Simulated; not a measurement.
**Ru_Si (−1) in a 72-atom cell of SiO2 (P3_121)**

Wanted: the geometry of Ru_Si at charge −1 in SiO2 (P3_121), and the states that it brings. We take a cell of 72 host atoms with 1 Si taken out and 1 Ru put in.

Calculated with an electronic-structure code; plane-wave PAW DFT, r2SCAN; relaxation and single points of a defect supercell at fixed charge in a uniform background.

## 1. Set-up

The cell holds 72 atoms: 23 Si, 48 O and 1 Ru. Its edges and angles: a = 9.842 Å, b = 9.842 Å, c = 10.833 Å, α = 90.0°, β = 90.0°, γ = 120.0°. It derives from SiO2 (space group P3_121). Nearest the centre at fractional (0.266, 0.266, 0.500): Ru10 at 0.00 Å, O9 at 1.61 Å, O14 at 1.61 Å, O16 at 1.62 Å, O4 at 1.62 Å, Si30 at 3.06 Å, Si38 at 3.06 Å, Si12 at 3.06 Å. The cell carries charge −1.

Screening for the image-charge correction: ε∞ = (2.49, 2.49, 2.52), ε0 = (4.64, 4.64, 4.86), computed on the host (DFPT, PBEsol, on the r2SCAN cell), and a cell off the functional's own equilibrium shifts the ionic part.

The cell's shortest repeat is 9.8 Å.

Spin is on, and the cell's moment is fixed at 3 μB.

## 2. Relaxation, r2SCAN

Each atom starts 0.05 Å or so off its site in a random direction: a symmetric start keeps its symmetry, and would miss off-centre moves and Jahn–Teller distortions. Forces are taken at one point at (¼, ¼, ¼). The cell holds 1 electron more than the neutral one, with a uniform background that keeps it neutral on the whole. The moment is locked at 3 μB to get this spin state; other moments, where tried, are runs of their own.

qm1_M3.relax/input.yaml

```yaml
crystal:
  lattice:
    - [9.84220413, 0.0, 0.0]
    - [-4.92110207, 8.52359881, 0.0]
    - [0.0, 0.0, 10.83306953]
  atoms:
    - { symbol: Si, position: [0.26551436, 0.26551436, 0.0] }
    - { symbol: Si, position: [0.0, 0.23448564, 0.33333333] }
    - { symbol: Si, position: [0.23448564, 0.0, 0.16666667] }
    - { symbol: O, position: [0.13451903, 0.2066065, 0.39229212] }
    - { symbol: O, position: [0.2933935, 0.42791253, 0.05895878] }
    - { symbol: O, position: [0.07208747, 0.36548097, 0.22562545] }
    - { symbol: O, position: [0.2066065, 0.13451903, 0.10770788] }
    - { symbol: O, position: [0.36548097, 0.07208747, 0.27437455] }
    - { symbol: O, position: [0.42791253, 0.2933935, 0.44104122] }
    - { symbol: Ru, position: [0.26551436, 0.26551436, 0.5], spin: 3.0 }
    - { symbol: Si, position: [0.0, 0.23448564, 0.83333333] }
    - { symbol: Si, position: [0.23448564, 0.0, 0.66666667] }
    - { symbol: O, position: [0.13451903, 0.2066065, 0.89229212] }
    - { symbol: O, position: [0.2933935, 0.42791253, 0.55895878] }
    - { symbol: O, position: [0.07208747, 0.36548097, 0.72562545] }
    - { symbol: O, position: [0.2066065, 0.13451903, 0.60770788] }
    - { symbol: O, position: [0.36548097, 0.07208747, 0.77437455] }
    - { symbol: O, position: [0.42791253, 0.2933935, 0.94104122] }
    - { symbol: Si, position: [0.26551436, 0.76551436, 0.0] }
    - { symbol: Si, position: [0.0, 0.73448564, 0.33333333] }
    - { symbol: Si, position: [0.23448564, 0.5, 0.16666667] }
    - { symbol: O, position: [0.13451903, 0.7066065, 0.39229212] }
    - { symbol: O, position: [0.2933935, 0.92791253, 0.05895878] }
    - { symbol: O, position: [0.07208747, 0.86548097, 0.22562545] }
    - { symbol: O, position: [0.2066065, 0.63451903, 0.10770788] }
    - { symbol: O, position: [0.36548097, 0.57208747, 0.27437455] }
    - { symbol: O, position: [0.42791253, 0.7933935, 0.44104122] }
    - { symbol: Si, position: [0.26551436, 0.76551436, 0.5] }
    - { symbol: Si, position: [0.0, 0.73448564, 0.83333333] }
    - { symbol: Si, position: [0.23448564, 0.5, 0.66666667] }
    - { symbol: O, position: [0.13451903, 0.7066065, 0.89229212] }
    - { symbol: O, position: [0.2933935, 0.92791253, 0.55895878] }
    - { symbol: O, position: [0.07208747, 0.86548097, 0.72562545] }
    - { symbol: O, position: [0.2066065, 0.63451903, 0.60770788] }
    - { symbol: O, position: [0.36548097, 0.57208747, 0.77437455] }
    - { symbol: O, position: [0.42791253, 0.7933935, 0.94104122] }
    - { symbol: Si, position: [0.76551436, 0.26551436, 0.0] }
    - { symbol: Si, position: [0.5, 0.23448564, 0.33333333] }
    - { symbol: Si, position: [0.73448564, 0.0, 0.16666667] }
    - { symbol: O, position: [0.63451903, 0.2066065, 0.39229212] }
    - { symbol: O, position: [0.7933935, 0.42791253, 0.05895878] }
    - { symbol: O, position: [0.57208747, 0.36548097, 0.22562545] }
    - { symbol: O, position: [0.7066065, 0.13451903, 0.10770788] }
    - { symbol: O, position: [0.86548097, 0.07208747, 0.27437455] }
    - { symbol: O, position: [0.92791253, 0.2933935, 0.44104122] }
    - { symbol: Si, position: [0.76551436, 0.26551436, 0.5] }
    - { symbol: Si, position: [0.5, 0.23448564, 0.83333333] }
    - { symbol: Si, position: [0.73448564, 0.0, 0.66666667] }
    - { symbol: O, position: [0.63451903, 0.2066065, 0.89229212] }
    - { symbol: O, position: [0.7933935, 0.42791253, 0.55895878] }
    - { symbol: O, position: [0.57208747, 0.36548097, 0.72562545] }
    - { symbol: O, position: [0.7066065, 0.13451903, 0.60770788] }
    - { symbol: O, position: [0.86548097, 0.07208747, 0.77437455] }
    - { symbol: O, position: [0.92791253, 0.2933935, 0.94104122] }
    - { symbol: Si, position: [0.76551436, 0.76551436, 0.0] }
    - { symbol: Si, position: [0.5, 0.73448564, 0.33333333] }
    - { symbol: Si, position: [0.73448564, 0.5, 0.16666667] }
    - { symbol: O, position: [0.63451903, 0.7066065, 0.39229212] }
    - { symbol: O, position: [0.7933935, 0.92791253, 0.05895878] }
    - { symbol: O, position: [0.57208747, 0.86548097, 0.22562545] }
    - { symbol: O, position: [0.7066065, 0.63451903, 0.10770788] }
    - { symbol: O, position: [0.86548097, 0.57208747, 0.27437455] }
    - { symbol: O, position: [0.92791253, 0.7933935, 0.44104122] }
    - { symbol: Si, position: [0.76551436, 0.76551436, 0.5] }
    - { symbol: Si, position: [0.5, 0.73448564, 0.83333333] }
    - { symbol: Si, position: [0.73448564, 0.5, 0.66666667] }
    - { symbol: O, position: [0.63451903, 0.7066065, 0.89229212] }
    - { symbol: O, position: [0.7933935, 0.92791253, 0.55895878] }
    - { symbol: O, position: [0.57208747, 0.86548097, 0.72562545] }
    - { symbol: O, position: [0.7066065, 0.63451903, 0.60770788] }
    - { symbol: O, position: [0.86548097, 0.57208747, 0.77437455] }
    - { symbol: O, position: [0.92791253, 0.7933935, 0.94104122] }
  host:
    repeats: [2, 2, 2]
    atoms:
      - { symbol: Si, position: [0.53102872, 0.53102872, 0.0] }
      - { symbol: Si, position: [0.0, 0.46897128, 0.66666667] }
      # ... 7 more atoms of the perfect host
total_charge: -1
basis:
  ecutwfc: 500
  xc_grid: 2
hamiltonian:
  xc: r2scan
  pseudopotentials: { kind: paw, paw: { folder: soft_1 } }
kpoints:
  mp_grid: { grid: [1, 1, 1], shift: [0.25, 0.25, 0.25] }
magnetization:
  spin_polarized: true
  initial_magnetization: 3
  spin_locking: { lock_magnetization: hard }
scf:
  occupations: { method: fixed }
  max_iter: 80
output:
  forces: true
  charged_corrections:
    epsilon: [2.49, 2.49, 2.52]
    static_epsilon: [4.64, 4.64, 4.86]
    defect_position: [0.265514, 0.265514, 0.5]
relax:
  f_tol: 0.02
  max_steps: 80
  random_displacement: { amplitude: 0.05, seed: 6155 }
checkpoint:
  write: "../qm1_M3.relax.run"
  compress: false
  write_wavefunctions: true
  write_every: 100000
```

Started as:

```console
$ dft run input.yaml --threads 4 --pin off --max-ram 15073MiB --backend cpu --events-out ev --progress --plain --runs-dir out
```

Numbers of over 12 decimals in the logs are rounded to 6 here.

Output:

```text
[... repeated set-up lines and file paths are left out, and long positions are rounded to six places ...]
Warning: This run holds its total moment fixed (magnetization.spin_locking.lock_magnetization: hard) and mixes its density by anderson or broyden (scf.mixing.algorithm, typed or taken by auto). [...]
Engine: dft, aarch64-unknown-linux-gnu
Pseudopotentials: kind: paw
Pseudopotential: Si, paw, valence charge 4, recommended cutoff 500 eV (meta_gga), soft_1/Si.paw
Pseudopotential: O, paw, valence charge 6, recommended cutoff 500 eV (meta_gga), soft_1/O.paw
Pseudopotential: Ru, paw, valence charge 16, recommended cutoff 500 eV (meta_gga), soft_1/Ru.paw
Functional definition: r2SCAN
  parameter k0 = 0.174
  parameter k1 = 0.065
  parameter a1 = 4.9479
  exchange = r2scan_x(k0 = k0, k1 = k1, a1 = a1)
  correlation = r2scan_c
Crystal: 72 atoms, lattice volume = 908.797 Å³
Basis set: ecut = 500 eV, 23025 PW (Γ), exchange–correlation on 144×144×160 points (8 copies of the dense FFT grid, shifted against one another)
Bands: 272, of which v1, the nominal top of the filled ones, is band 199 counted from 1 (198 counted from 0)
Symmetry: 1 space group operations
k-points: 1
Non-local potential: Si, projectors of the file, l = 0: 2, l = 1: 2, l = 2: 1
Non-local potential: O, projectors of the file, l = 0: 2, l = 1: 2, l = 2: 1
Non-local potential: Ru, projectors of the file, l = 0: 3, l = 1: 2, l = 2: 2, l = 3: 1
PAW form: soft (Blöchl's): semilocal exchange-correlation on the pseudo side does not see the compensation charge
PAW frozen core: Si, regenerated for the run's functional (the file was generated under x = pbe(κ = 0.804, μ = 0.219515), c = pbe(β = 0.066725))
PAW frozen core: O, regenerated for the run's functional (the file was generated under x = pbe(κ = 0.804, μ = 0.219515), c = pbe(β = 0.066725))
PAW frozen core: Ru, regenerated for the run's functional (the file was generated under x = pbe(κ = 0.804, μ = 0.219515), c = pbe(β = 0.066725))
PAW one-centre angular grid: Si, 302 points (default); XC on 160 Gauss nodes
PAW one-centre angular grid: O, 302 points (default); XC on 160 Gauss nodes
PAW one-centre angular grid: Ru, 590 points (default); XC on 160 Gauss nodes
Initial density: superposition of atomic densities (chi_scale 0.1, normalization cell, long waves kept (reshape's long-wave potential 0.28 eV rms))
Starting moments: Σ|m| = 3 μB on 1 of 72 sites
Initial wavefunctions: pseudopotential atomic-orbital guess
Functional: x = r2scan, c = r2scan; τ floored in thin density (d = 2e-4 eV/Å³)
SCF iter   1: F=—  HF=-47971.962709 eV  |F-HF|=—  |Δ(HF+E_count)|=         —  Δρ=6.46e-2 (↑6.44e-2 ↓6.46e-2)  dr2=1.39e2  dr2_τ=4.28e0  dr2_m=1.04e0  M=3.000 μB ∫|m|=3.013 μB  β_m=1.20  ethr=3.10e-3  ⟨swp⟩=5.0  Hψ=1774  notcnv=0  defer=140
preconditioner: auto → Resta (q_TF=auto, 2.377 Å⁻¹)  ε∞=3.0  [insulator: Δε(μ)=0.043 eV  Ē_g=14.954 eV  n_scr=212 (ndim 8)  ℏωp=21.1 eV  f_vac=0.005  ε∞_Penn≈3.0]
spin=Collinear: Resta preconditioning applied to the charge; magnetization (m = ρ↑ − ρ↓) channel mixes plain (no charge-response kernel on spin).
SCF iter   2: F=—  HF=-47946.796109 eV  |F-HF|=—  |Δ(HF+E_count)|=    2.52e1  Δρ=3.26e-2 (↑3.26e-2 ↓3.24e-2)  dr2=3.80e1  dr2_τ=4.03e-1  dr2_m=1.15e-2  M=3.000 μB ∫|m|=3.159 μB  β_m=1.20  ethr=3.10e-3  ⟨swp⟩=3.5  Hψ=979  notcnv=0  defer=140  κ⁻¹=1.0e0(r=1)
SCF iter   3: F=—  HF=-47943.947514 eV  |F-HF|=—  |Δ(HF+E_count)|=    2.85e0  Δρ=1.67e-2 (↑1.67e-2 ↓1.62e-2)  dr2=4.90e0  dr2_τ=9.27e-2  dr2_m=3.11e-2  M=3.000 μB ∫|m|=3.097 μB  β_m=1.20  ethr=3.10e-3  ⟨swp⟩=3.0  Hψ=939  notcnv=0  defer=142  κ⁻¹=6.3e-2(r=2)
SCF iter   4: F=—  HF=-47944.604001 eV  |F-HF|=—  |Δ(HF+E_count)|=   6.56e-1  Δρ=1.37e-2 (↑1.37e-2 ↓1.06e-2)  dr2=3.18e0  dr2_τ=6.76e-2  dr2_m=1.45e-1  M=3.000 μB ∫|m|=3.071 μB  β_m=1.20  ethr=1.24e-3  ⟨swp⟩=2.0  Hψ=565  notcnv=0  defer=142  κ⁻¹=2.3e-2(r=3)
SCF iter   5: F=—  HF=-47944.623436 eV  |F-HF|=—  |Δ(HF+E_count)|=   1.94e-2  Δρ=9.61e-3 (↑9.61e-3 ↓8.86e-3)  dr2=1.52e0  dr2_τ=3.09e-2  dr2_m=1.90e-2  M=3.000 μB ∫|m|=3.063 μB  β_m=1.20  ethr=8.00e-4  ⟨swp⟩=3.0  Hψ=809  notcnv=0  defer=143  κ⁻¹=6.3e-3(r=4)
SCF iter   6: F=—  HF=-47944.900530 eV  |F-HF|=—  |Δ(HF+E_count)|=   2.77e-1  Δρ=5.81e-3 (↑5.81e-3 ↓3.96e-3)  dr2=8.69e-1  dr2_τ=2.08e-2  dr2_m=4.11e-2  M=3.000 μB ∫|m|=3.077 μB  β_m=1.20  ethr=3.83e-4  ⟨swp⟩=3.0  Hψ=972  notcnv=0  defer=143  κ⁻¹=9.5e-4(r=5)
SCF iter   7: F=—  HF=-47944.884004 eV  |F-HF|=—  |Δ(HF+E_count)|=   1.65e-2  Δρ=2.71e-3 (↑2.29e-3 ↓2.71e-3)  dr2=1.28e-1  dr2_τ=3.04e-3  dr2_m=9.49e-3  M=3.000 μB ∫|m|=3.059 μB  β_m=1.20  ethr=2.19e-4  ⟨swp⟩=3.0  Hψ=814  notcnv=0  defer=143  κ⁻¹=6.8e-4(r=6)
SCF iter   8: F=—  HF=-47944.952974 eV  |F-HF|=—  |Δ(HF+E_count)|=   6.90e-2  Δρ=1.92e-3 (↑1.92e-3 ↓1.81e-3)  dr2=1.00e-1  dr2_τ=2.20e-3  dr2_m=9.90e-3  M=3.000 μB ∫|m|=3.058 μB  β_m=1.20  ethr=3.22e-5  ⟨swp⟩=3.0  Hψ=964  notcnv=0  defer=143  κ⁻¹=3.4e-4(r=7)
SCF iter   9: F=—  HF=-47944.966578 eV  |F-HF|=—  |Δ(HF+E_count)|=   1.36e-2  Δρ=2.40e-3 (↑9.71e-4 ↓2.40e-3)  dr2=3.96e-2  dr2_τ=9.43e-4  dr2_m=7.09e-3  M=3.000 μB ∫|m|=3.057 μB  β_m=1.20  ethr=2.53e-5  ⟨swp⟩=3.0  Hψ=813  notcnv=0  defer=143  κ⁻¹=1.2e-4(r=8)
[...]
relax step  10: F+E_penalty+E_count = -47959.64944334 eV  Δ(F+E_penalty+E_count) = -7.107e-3 eV  max|allowed force component| = 2.621e-2 eV/Å  Δτ_max = 0.0223 Å  (9 SCF iters, accepted)
[...]
relax step  11: F+E_penalty+E_count = -47959.64980065 eV  Δ(F+E_penalty+E_count) = -3.573e-4 eV  max|allowed force component| = 3.672e-3 eV/Å  Δτ_max = 0.0094 Å  (8 SCF iters, accepted)
NSCF: frozen V_eff on 1 k-points
the band table was solved once a step of the walk had ended and its energy, with any forces and stress, was formed, with the checks that follow a solve (2926 applications of the Hamiltonian). They found nothing against the state; [...]
iter 1 solved again at ethr=1.21e-11 eV; its pass at ethr=3.10e-3 eV (dr2=4.81e-8 eV) is discarded
SCF iter   1: F=—  HF=-47959.649801 eV  |F-HF|=—  |Δ(HF+E_count)|=         —  Δρ=1.56e-6 (↑1.56e-6 ↓1.56e-6)  dr2=4.80e-8  dr2_τ=1.29e-9  dr2_m=3.84e-10  M=3.000 μB ∫|m|=3.107 μB  β_m=1.20  ethr=1.21e-11  ⟨swp⟩=1.0  Hψ=1510  notcnv=0
SCF iter   2: F=-47959.649801 eV  HF=-47959.649801 eV  |F-HF|=3.42e-8  |Δ(HF+E_count)|=   2.48e-8  Δρ=1.14e-6 (↑1.13e-6 ↓1.14e-6)  dr2=2.87e-8  dr2_τ=6.50e-10  dr2_m=6.40e-11  M=3.000 μB ∫|m|=3.107 μB  ethr=1.21e-11  ⟨swp⟩=3.0  Hψ=1342  notcnv=0
SCF 12 converged in 2 iterations: F = -47959.649801 eV  dr2 = 2.87e-8
NSCF: frozen V_eff on 1 k-points
the band table was solved once a step of the walk had ended and its energy, with any forces and stress, was formed, with the checks that follow a solve (1866 applications of the Hamiltonian). They found nothing against the state; [...]
SCF converged after 2 iterations
Stability not checked: this state was not tested for a lower state beside it, because the mixer in use, unlike msr1, does not test its closes by its own steps (another_mixer; see scf.mixing.algorithm and scf.lower_state_search)
Magnetization: 3.0000 μB (200.0000 up, 197.0000 down)
Absolute magnetization: 3.1074 μB (∫|ρ↑−ρ↓|, with the PAW one-centre terms)
Spin contamination: 0.0091 ħ² per cell (⟨S²⟩ above its minimum at these occupations)
Per-site moments (μB) at R_I (Å): [(1.9339756999334954e-5, 0.665381), (0.000946403, 0.660671), (7.159932744090122e-6, 0.663909), [... 69 left out ...]
Free energy (F): -47959.649801 eV
Harris-Foulkes:  -47959.649801 eV  (|F-HF|=3.42e-8)
Internal energy: -47959.649801 eV  (E = F + TS)
E sigma→0 (E₀):  -47959.649801 eV
Fermi energy:    5.290967 (↑ 4.990333, ↓ 5.290967) eV
--- Per-component energies (eV) ---
  E_band       = -2187.785058
  E_kinetic    = 9819.465855
  E_local      = -25977.355044  (includes V_loc(G=0)·N_el)
  E_nonlocal   = 3389.514835
  E_hartree    = 9577.965278
  E_xc         = -4837.580425
  E_vxc        = -6417.135954  (∫ρ·V_xc dr)
  E_paw        = -23405.440105  (= ΣΔE_a)
  E_vpaw       = -2561.873029  (= ΣTr[D̂ρ^β])
  E_aug_tail   = 0.014379  (compensation charges beyond the density's cutoff)
  E_vtau       = 403.652979  (kinetic-family band-sum trace: ∫τ·v_τ [+ j·A + Jᵃ·Aᵃ] dr)
  E_ewald      = -16522.632486
  E_core_change = -3.602088  (= ΣΔE_core)
  E_smearing   = -0.000000  (= −TS)
  E_closure    = -0.000000  (closes the sum)
  E_deformation_potential = -12.033371  (in the stress; not in F)
  Σ components = -47959.649801   (vs F -47959.649801, Δ=0.00e0)
--- Forces (eV/Å), atoms counted from 1 ---
  atom   1  Si    -0.00059448     0.00014192    -0.00144253
  atom   2  Si    -0.00226803    -0.00076737     0.00111191
  [... 1 atom left out ...]
  atom   4  O      0.00161658     0.00365046     0.00191232
  [... 4 atoms left out ...]
  atom   9  O      0.00304263    -0.00096120    -0.00299373
  atom  10  Ru    -0.00109562    -0.00271561     0.00083127
  [... 1 atom left out ...]
  atom  12  Si     0.00131178    -0.00352372    -0.00091335
  [... 1 atom left out ...]
  atom  14  O      0.00009761     0.00224837     0.00256108
  [... 1 atom left out ...]
  atom  16  O      0.00046958     0.00167855    -0.00102310
  [... 13 atoms left out ...]
  atom  30  Si    -0.00098875    -0.00248578    -0.00279107
  [... 1 atom left out ...]
  atom  32  O     -0.00161663    -0.00039026     0.00133553
  [... 5 atoms left out ...]
  atom  38  Si    -0.00192389     0.00071529     0.00133930
  [... 34 atoms left out ...]
  max |Σ_I F_I| component: 9.81e-4 eV/Å
--- Charged-cell corrections in eV (Makov–Payne, q = -1.000 e, ε = [4.640, 4.640, 4.860]) ---
  F (periodic)     = -47959.649801  (uncorrected; the corrections below are reported, never added to it)
  E_corr1          = +0.447975  (monopole, q²α_M/2ε̄L, of the cell on which ε is isotropic)
  F Makov-Payne    = -47959.201826  (F + E_corr1; no measured alignment; for a localised charge, not one spread in a band: unchecked)
  no potential alignment in this run, which stands beside a crystal: run the host's input off dft write-host-input, and read the two finished runs by dft place-levels (neither reads a slab, a wire or a sheet, whose cell leaves a vacuum)
--- Band table (eV) ---
  k-point 0 ↑: bands = ["-70.9976", "-40.6266", "-40.5329", "-39.6963", [... 264 left out ...] "15.1007", "15.1299", "15.2259", "15.2543"]
  k-point 0 ↓: bands = ["-68.6981", "-38.1713", "-38.1495", "-37.2046", [... 264 left out ...] "15.1162", "15.1438", "15.2428", "15.2807"]
--- Relaxed structure (11 steps of the walk, 10 accepted, 0 SCFs on fresh bases) ---
  F+E_penalty+E_count = -47959.64980065 eV   max|allowed force component| = 3.672e-3 eV/Å
  atoms:
    - { symbol: Si, position: [0.270739, 0.270156, 5.229391538637869e-5] }
    - { symbol: Si, position: [-0.002993, 0.215526, 0.330434] }
    [... 1 atom left out ...]
    - { symbol: O, position: [0.115455, 0.157012, 0.372031] }
    [... 4 atoms left out ...]
    - { symbol: O, position: [0.453308, 0.357775, 0.392289] }
    - { symbol: Ru, position: [0.271119, 0.270937, 0.499825] }
    [... 1 atom left out ...]
    - { symbol: Si, position: [0.216134, -0.002893, 0.669636] }
    [... 1 atom left out ...]
    - { symbol: O, position: [0.358276, 0.453686, 0.606799] }
    [... 1 atom left out ...]
    - { symbol: O, position: [0.157929, 0.115823, 0.628147] }
    [... 13 atoms left out ...]
    - { symbol: Si, position: [0.250060, 0.507768, 0.676315] }
    [... 1 atom left out ...]
    - { symbol: O, position: [0.280222, 0.927407, 0.561498] }
    [... 5 atoms left out ...]
    - { symbol: Si, position: [0.507698, 0.249314, 0.323543] }
    [... 34 atoms left out ...]
```

The job ended after 10 min (4 threads of Arm Neoverse V1, shared host; peak memory 3.7 GiB; 41 min of CPU time).

The steps of the relaxation:

| step | energy less that of the first step (eV) | largest force component (eV/Å) |
| --- | --- | --- |
| 1 | 0.0000 | 15.9914 |
| 2 | -9.5753 | 6.9476 |
| 3 | -12.8506 | 1.2977 |
| 4 | -13.8384 | 1.0009 |
| 5 | -14.1810 | 0.7836 |
| 6 | -14.4522 | 0.3901 |
| 7 | -14.5691 | 0.3258 |
| 8 | -14.6368 | 0.2817 |
| 9 | -14.6363 | 0.1446 |
| 10 | -14.6439 | 0.0262 |
| 11 | -14.6442 | 0.0037 |

Relaxation step 9 was tried and not accepted.

The atoms that moved most (Å, from the sites as typed, ahead of the random displacement, the mean shift of all atoms taken out):

| atom | dx | dy | dz | length |
| --- | --- | --- | --- | --- |
| O9 | -0.069 | 0.552 | -0.528 | 0.767 |
| O14 | 0.510 | 0.223 | 0.518 | 0.760 |
| O4 | 0.054 | -0.420 | -0.219 | 0.477 |
| O16 | -0.389 | -0.156 | 0.222 | 0.474 |
| O42 | 0.275 | -0.192 | -0.309 | 0.456 |
| O35 | -0.297 | 0.142 | 0.308 | 0.451 |
| O41 | 0.147 | 0.096 | -0.157 | 0.236 |
| O36 | 0.013 | 0.173 | 0.158 | 0.235 |

The largest force component ends at 0.0037 eV/Å, within the tolerance of 0.02 eV/Å. The energy fell by 14.64 eV, counted from the randomly displaced start.

Neighbours of Ru10 at the end:

| atom | distance (Å) |
| --- | --- |
| O9 | 1.942 |
| O14 | 1.942 |
| O4 | 1.950 |
| O16 | 1.950 |
| Si2 | 3.078 |
| Si12 | 3.079 |
| Si38 | 3.100 |
| Si30 | 3.101 |

(Part 1 of 2 ends here.)

[Logs are printed without paths, hosts, clocks, repeated set-up lines and the standing remarks that a program may print on its own settings, such as how far it seeks lower states.]

[Hosts, paths, dates, database ids (printed as entryN), source tags and the programs' standing remarks are cut or masked in the printed files.]

[A defect's name tells the site on which it was built; relaxed atoms can leave that site.]

[For some hosts the program warned that the k-mesh of the response run may be too coarse for force constants and the static dielectric constant; such warnings are not shown here.]
